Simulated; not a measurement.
## In (body-centred tetragonal) as a reference phase

Wanted: In (body-centred tetragonal) at rest, in the settings of the defect cells.

Main program and level: unnamed code; plane-wave PAW DFT, PBEsol; relaxation of a reference phase for chemical potentials; PAW set soft_1.

### Step 1. Starting point

The structure is tetragonal, space group I4/mmm (No. 139). Conventional cell: a = 3.251 Å, b = 3.251 Å, c = 4.947 Å, α = 90.00°, β = 90.00°, γ = 90.00°. Nearest to In lie 12 In at 3.25 to 3.38 Å.

### Step 2. Reference phase

Lattice and positions are set free, within the symmetry that the program keeps.

Input file In.pbesol/input.yaml:

```yaml
crystal:
  lattice:
    - [-1.62547, 1.62547, 2.4737]
    - [1.62547, -1.62547, 2.4737]
    - [1.62547, 1.62547, -2.4737]
  atoms:
    - { symbol: In, position: [0.0, 0.0, 0.0] }
basis:
  ecutwfc: 420
  xc_grid: 2
hamiltonian:
  xc: pbesol
  pseudopotentials: { kind: paw, paw: { folder: soft_1 }, xc_functional: pbe }
kpoints:
  mp_grid: { grid: [17, 17, 17] }
scf:
  occupations: { method: fermi_dirac, width: 0.05 }
  max_iter: 150
output:
  forces: true
  stress: true
relax:
  f_tol: 0.01
  max_steps: 60
  cell: {}
checkpoint:
  write: "../In.pbesol.run"
  compress: false
  write_wavefunctions: false
  write_every: 100000
```

Started as:

```
$ dft run input.yaml --threads 4 --pin off --max-ram 13189MiB --backend cpu --events-out ev --progress --plain --runs-dir out
```

Numbers of over 12 decimals in the logs are rounded to 6 here.

Output:

```text
[... repeated set-up lines and file paths are left out, and long positions are rounded to six places ...]
Engine: dft, aarch64-unknown-linux-gnu
Pseudopotentials: kind: paw
Pseudopotential: In, paw, valence charge 13, recommended cutoff 420 eV (normal), soft_1/In.paw
Functional definition: PBEsol
  exchange = pbesol_x
  correlation = pbesol_c
Crystal: 1 atoms, lattice volume = 26.144 Å³
Basis set: ecut = 420 eV, 533 PW (Γ), exchange–correlation on 48×48×48 points (8 copies of the dense FFT grid, shifted against one another)
Bands: 11, of which v1, the nominal top of the filled ones, is band 7 counted from 1 (6 counted from 0)
Symmetry: 16 space group operations
Space group: I4/mmm (ITA 139), of the structure as read, at distance tolerance 3.0e-5 Å
k-points: 405 of 4913
Non-local potential: In, projectors of the file, l = 0: 2, l = 1: 2, l = 2: 2, l = 3: 1
PAW form: soft (Blöchl's): semilocal exchange-correlation on the pseudo side does not see the compensation charge
PAW frozen core: In, regenerated for the run's functional, and the local potential with it (the file was generated under x = pbe(κ = 0.804, μ = 0.219515), c = pbe(β = 0.066725))
PAW one-centre angular grid: In, 590 points (default); XC on 64 Gauss nodes
Initial density: superposition of atomic densities (chi_scale 0.1, normalization cell)
Initial wavefunctions: pseudopotential atomic-orbital guess
Functional: x = pbesol(κ = 0.804, μ = 0.123457), c = pbesol(β = 0.046)
SCF iter   1: F=—  HF=-5525.506823 eV  |F-HF|=—  |Δ(HF+E_count)|=         —  Δρ=1.55e-2  dr2=8.88e-2  ethr=3.10e-3  ⟨swp⟩=5.8  Hψ=28830  notcnv=0
preconditioner: auto → none  [metal: Δε(μ)=0.006 eV  Ē_g=19.226 eV  σ=0.050 eV  W_gap=0.03  n_scr=8 (ndim 8)  ℏωp=26.2 eV  f_vac=0.000  D(μ)=0.50/eV (n_scr^D=0)  sad-step TF]
SCF iter   2: F=—  HF=-5525.476062 eV  |F-HF|=—  |Δ(HF+E_count)|=   3.08e-2  Δρ=9.39e-3  dr2=2.73e-2  ethr=6.83e-4  ⟨swp⟩=2.5  Hψ=10142  notcnv=0  defer=143
SCF iter   3: F=—  HF=-5525.469383 eV  |F-HF|=—  |Δ(HF+E_count)|=   6.68e-3  Δρ=1.71e-3  dr2=6.90e-4  ethr=2.10e-4  ⟨swp⟩=2.9  Hψ=8436  notcnv=0  defer=143
SCF iter   4: F=—  HF=-5525.469296 eV  |F-HF|=—  |Δ(HF+E_count)|=   8.77e-5  Δρ=7.05e-5  dr2=4.04e-7  ethr=5.30e-6  ⟨swp⟩=1.7  Hψ=7133  notcnv=0  defer=141
SCF iter   5: F=—  HF=-5525.469293 eV  |F-HF|=—  |Δ(HF+E_count)|=   2.12e-6  Δρ=6.92e-6  dr2=6.23e-9  ethr=7.69e-10  ⟨swp⟩=4.9  Hψ=14506  notcnv=0
SCF iter   6: F=-5525.469293 eV  HF=-5525.469293 eV  |F-HF|=1.56e-10  |Δ(HF+E_count)|=   7.41e-9  Δρ=8.43e-7  dr2=1.22e-10  ethr=4.80e-11  ⟨swp⟩=1.5  Hψ=13180  notcnv=0
SCF 1 converged in 6 iterations: F = -5525.469293 eV  dr2 = 1.22e-10
  greatest PAW one-centre occupation: 0.982 electrons in one spin orbital (limit 2), on the In atom at site 0 (counted from 0), in its partial waves of l = 2
relax step   1: F+E_penalty+E_count = -5525.46929341 eV  Δ(F+E_penalty+E_count) = +0.000e0 eV  max|allowed force component| = 0.000e0 eV/Å  Δτ_max = 0.0000 Å  P = -0.952 GPa  Ω = 26.144 Å³  (6 SCF iters, dr2 threshold 1.00e-7 eV, accepted)
[... the SCF cycles and remarks between the steps are left out from here to the last step ...]
relax step   2: F+E_penalty+E_count = -5525.47165265 eV  Δ(F+E_penalty+E_count) = -2.359e-3 eV  max|allowed force component| = 0.000e0 eV/Å  Δτ_max = 0.0000 Å  P = -0.078 GPa  Ω = 25.603 Å³  energy of the carried Pulay correction = +7.220e-5 eV  (4 SCF iters, dr2 threshold 1.00e-7 eV, accepted)
relax step   3: F+E_penalty+E_count = -5525.47242522 eV  Δ(F+E_penalty+E_count) = -7.726e-4 eV  max|allowed force component| = 0.000e0 eV/Å  Δτ_max = 0.0000 Å  P = +0.221 GPa  Ω = 25.432 Å³  energy of the carried Pulay correction = +9.531e-5 eV  (4 SCF iters, dr2 threshold 1.00e-7 eV, accepted)
relax step   4: F+E_penalty+E_count = -5525.47284885 eV  Δ(F+E_penalty+E_count) = -4.236e-4 eV  max|allowed force component| = 0.000e0 eV/Å  Δτ_max = 0.0000 Å  P = +0.308 GPa  Ω = 25.385 Å³  energy of the carried Pulay correction = +1.010e-4 eV  (4 SCF iters, dr2 threshold 1.00e-7 eV, accepted)
relax step   5: F+E_penalty+E_count = -5525.47301482 eV  Δ(F+E_penalty+E_count) = -1.660e-4 eV  max|allowed force component| = 0.000e0 eV/Å  Δτ_max = 0.0000 Å  P = +0.044 GPa  Ω = 25.528 Å³  energy of the carried Pulay correction = +8.129e-5 eV  (3 SCF iters, dr2 threshold 1.00e-7 eV, accepted)
relax step   6: F+E_penalty+E_count = -5525.47301589 eV  Δ(F+E_penalty+E_count) = -1.063e-6 eV  max|allowed force component| = 0.000e0 eV/Å  Δτ_max = 0.0000 Å  P = +0.002 GPa  Ω = 25.552 Å³  energy of the carried Pulay correction = +7.812e-5 eV  (3 SCF iters, dr2 threshold 6.82e-9 eV, accepted)
Initial wavefunctions: pseudopotential atomic-orbital guess (no wavefunctions were taken with the density)
iter 1 solved again at ethr=4.87e-8 eV; its pass at ethr=3.10e-3 eV (dr2=6.33e-6 eV) is discarded
SCF iter   1: F=—  HF=-5525.472945 eV  |F-HF|=—  |Δ(HF+E_count)|=         —  Δρ=6.73e-5  dr2=7.48e-8  ethr=4.87e-8  ⟨swp⟩=3.9  Hψ=43482  notcnv=0
SCF iter   2: F=—  HF=-5525.472943 eV  |F-HF|=—  |Δ(HF+E_count)|=   1.66e-6  Δρ=3.34e-5  dr2=1.78e-8  ethr=5.75e-10  ⟨swp⟩=2.0  Hψ=6546  notcnv=0
SCF iter   3: F=—  HF=-5525.472944 eV  |F-HF|=—  |Δ(HF+E_count)|=   1.23e-7  Δρ=6.96e-6  dr2=1.00e-9  ethr=1.37e-10  ⟨swp⟩=2.1  Hψ=6155  notcnv=0
SCF iter   4: F=—  HF=-5525.472944 eV  |F-HF|=—  |Δ(HF+E_count)|=   5.24e-9  Δρ=4.13e-7  dr2=1.24e-11  ethr=7.71e-12  ⟨swp⟩=2.0  Hψ=6718  notcnv=0
SCF iter   5: F=-5525.472944 eV  HF=-5525.472944 eV  |F-HF|=1.82e-12  |Δ(HF+E_count)|=  1.55e-11  Δρ=1.64e-8  dr2=3.86e-14  ethr=1.00e-12  ⟨swp⟩=5.0  Hψ=14630  notcnv=0
SCF 7 converged in 5 iterations: F = -5525.472944 eV  dr2 = 3.86e-14
relax step   7: F+E_penalty+E_count = -5525.47294362 eV  Δ(F+E_penalty+E_count) = +7.226e-5 eV  max|allowed force component| = 0.000e0 eV/Å  Δτ_max = 0.0000 Å  P = +0.000 GPa  Ω = 25.552 Å³  stress off target by 6.34e-4 GPa  SCF on the basis re-selected at this cell (its energy is not comparable with the rows above)  (5 SCF iters)
basis re-selected at this cell: Δ(F+E_penalty+E_count) = +7.226e-5 eV, ΔP = -0.002 GPa vs the last step (what re-selecting the basis moved, of the pressure what is left beyond the Pulay correction that the steps carried, after the strain that the cell walked [...]
SCF converged after 5 iterations
Free energy (F): -5525.472944 eV
Harris-Foulkes:  -5525.472944 eV  (|F-HF|=1.82e-12)
Internal energy: -5525.469723 eV  (E = F + TS)
E sigma→0 (E₀):  -5525.471333 eV
Entropy (-TS):   -0.003221 eV (-3.221 meV/atom)
Fermi energy:    10.508281 eV
--- Per-component energies (eV) ---
  E_band       = -19.860919
  E_kinetic    = 217.155214
  E_local      = -998.968718  (includes V_loc(G=0)·N_el)
  E_nonlocal   = 328.012091
  E_hartree    = 398.761001
  E_xc         = -142.743792
  E_vxc        = -90.781400  (∫ρ·V_xc dr)
  E_paw        = -4135.126978  (= ΣΔE_a)
  E_vpaw       = -272.800242  (= ΣTr[D̂ρ^β])
  E_aug_tail   = 0.000133  (compensation charges beyond the density's cutoff)
  E_ewald      = -1192.794579
  E_core_change = 0.235903  (= ΣΔE_core)
  E_smearing   = -0.003221  (= −TS)
  E_closure    = -0.000000  (closes the sum)
  Σ components = -5525.472944   (vs F -5525.472944, Δ=0.00e0)
--- Forces (eV/Å), atoms counted from 1 ---
  atom   1  In    -0.00000000     0.00000000    -0.00000000
  max |Σ_I F_I| component: 9.86e-32 eV/Å
--- Stress (GPa, compression-positive) ---
        0.000013       0.000000       0.000000
        0.000000       0.000013       0.000000
        0.000000      -0.000000       0.000634
  P = ⅓ Tr σ = 0.0002 GPa (0.002 kbar)
--- Relaxed structure (6 steps of the walk, 6 accepted, 1 SCFs on fresh bases) ---
  F+E_penalty+E_count = -5525.47294362 eV   max|allowed force component| = 0.000e0 eV/Å   (the final SCF, on the basis selected at the relaxed cell)
  cell:  # Å, volume = 25.5516 Å³
    - [-1.593463, 1.593463, 2.515791]
    - [1.593463, -1.593463, 2.515791]
    - [1.593463, 1.593463, -2.515791]
  atoms:
    - { symbol: In, position: [0.0, 0.0, 0.0] }
```

It took 9.8 s on 4 threads of Arm Neoverse V1, shared host; peak memory 0.41 GiB; 37 s of CPU time.

Step by step:

```tsv
step	energy less that of the first step (eV)	largest force component (eV/Å)	pressure (GPa)	volume (Å³)
1	0.0000	0.0000	-0.95	26.14
2	-0.0024	0.0000	-0.08	25.60
3	-0.0031	0.0000	0.22	25.43
4	-0.0036	0.0000	0.31	25.38
5	-0.0037	0.0000	0.04	25.53
6	-0.0037	0.0000	0.00	25.55
7*	-0.0037	0.0000	0.00	25.55
```

Relaxation steps marked * repeat the geometry before them on a plane-wave basis chosen anew for their cell, so energy and pressure can jump there.

```tsv
conventional cell, symmetrised	before	after	change
a (Å)	3.251	3.187	-2.0 %
b (Å)	3.251	3.187	-2.0 %
c (Å)	4.947	5.032	+1.7 %
volume (Å³/atom)	26.14	25.55	-2.3 %
```

The relaxed structure:

```
In
1.0
    -1.59346    1.59346    2.51579
     1.59346   -1.59346    2.51579
     1.59346    1.59346   -2.51579
In
1
Cartesian
  0.0000 0.0000 0.0000
```

This step gave:

| Quantity | Value |
| --- | --- |
| energy per atom on the program's zero | -5525.4713 eV |

The relaxation ends with a pressure of 0.00 GPa.

### Step 3. Summary of results

| Quantity | Value |
| --- | --- |
| volume per atom, start and end | 26.14 and 25.55 Å³ |
| cell vectors at the end, lengths | 3.377, 3.377, 3.377 Å |

In words: The cell shrank by 2.3 % in volume. The energy per atom is on the program's own zero and has a meaning only in differences between runs alike.

[Logs are printed without paths, hosts, clocks, repeated set-up lines and the standing remarks that a program may print on its own settings, such as how far it seeks lower states.]

[Elemental Th, Pa, Ac and Ra were run at their measured lattice, without relaxation.]

[Hosts, paths, dates, database ids (printed as entryN), source tags and the programs' standing remarks are cut or masked in the printed files.]
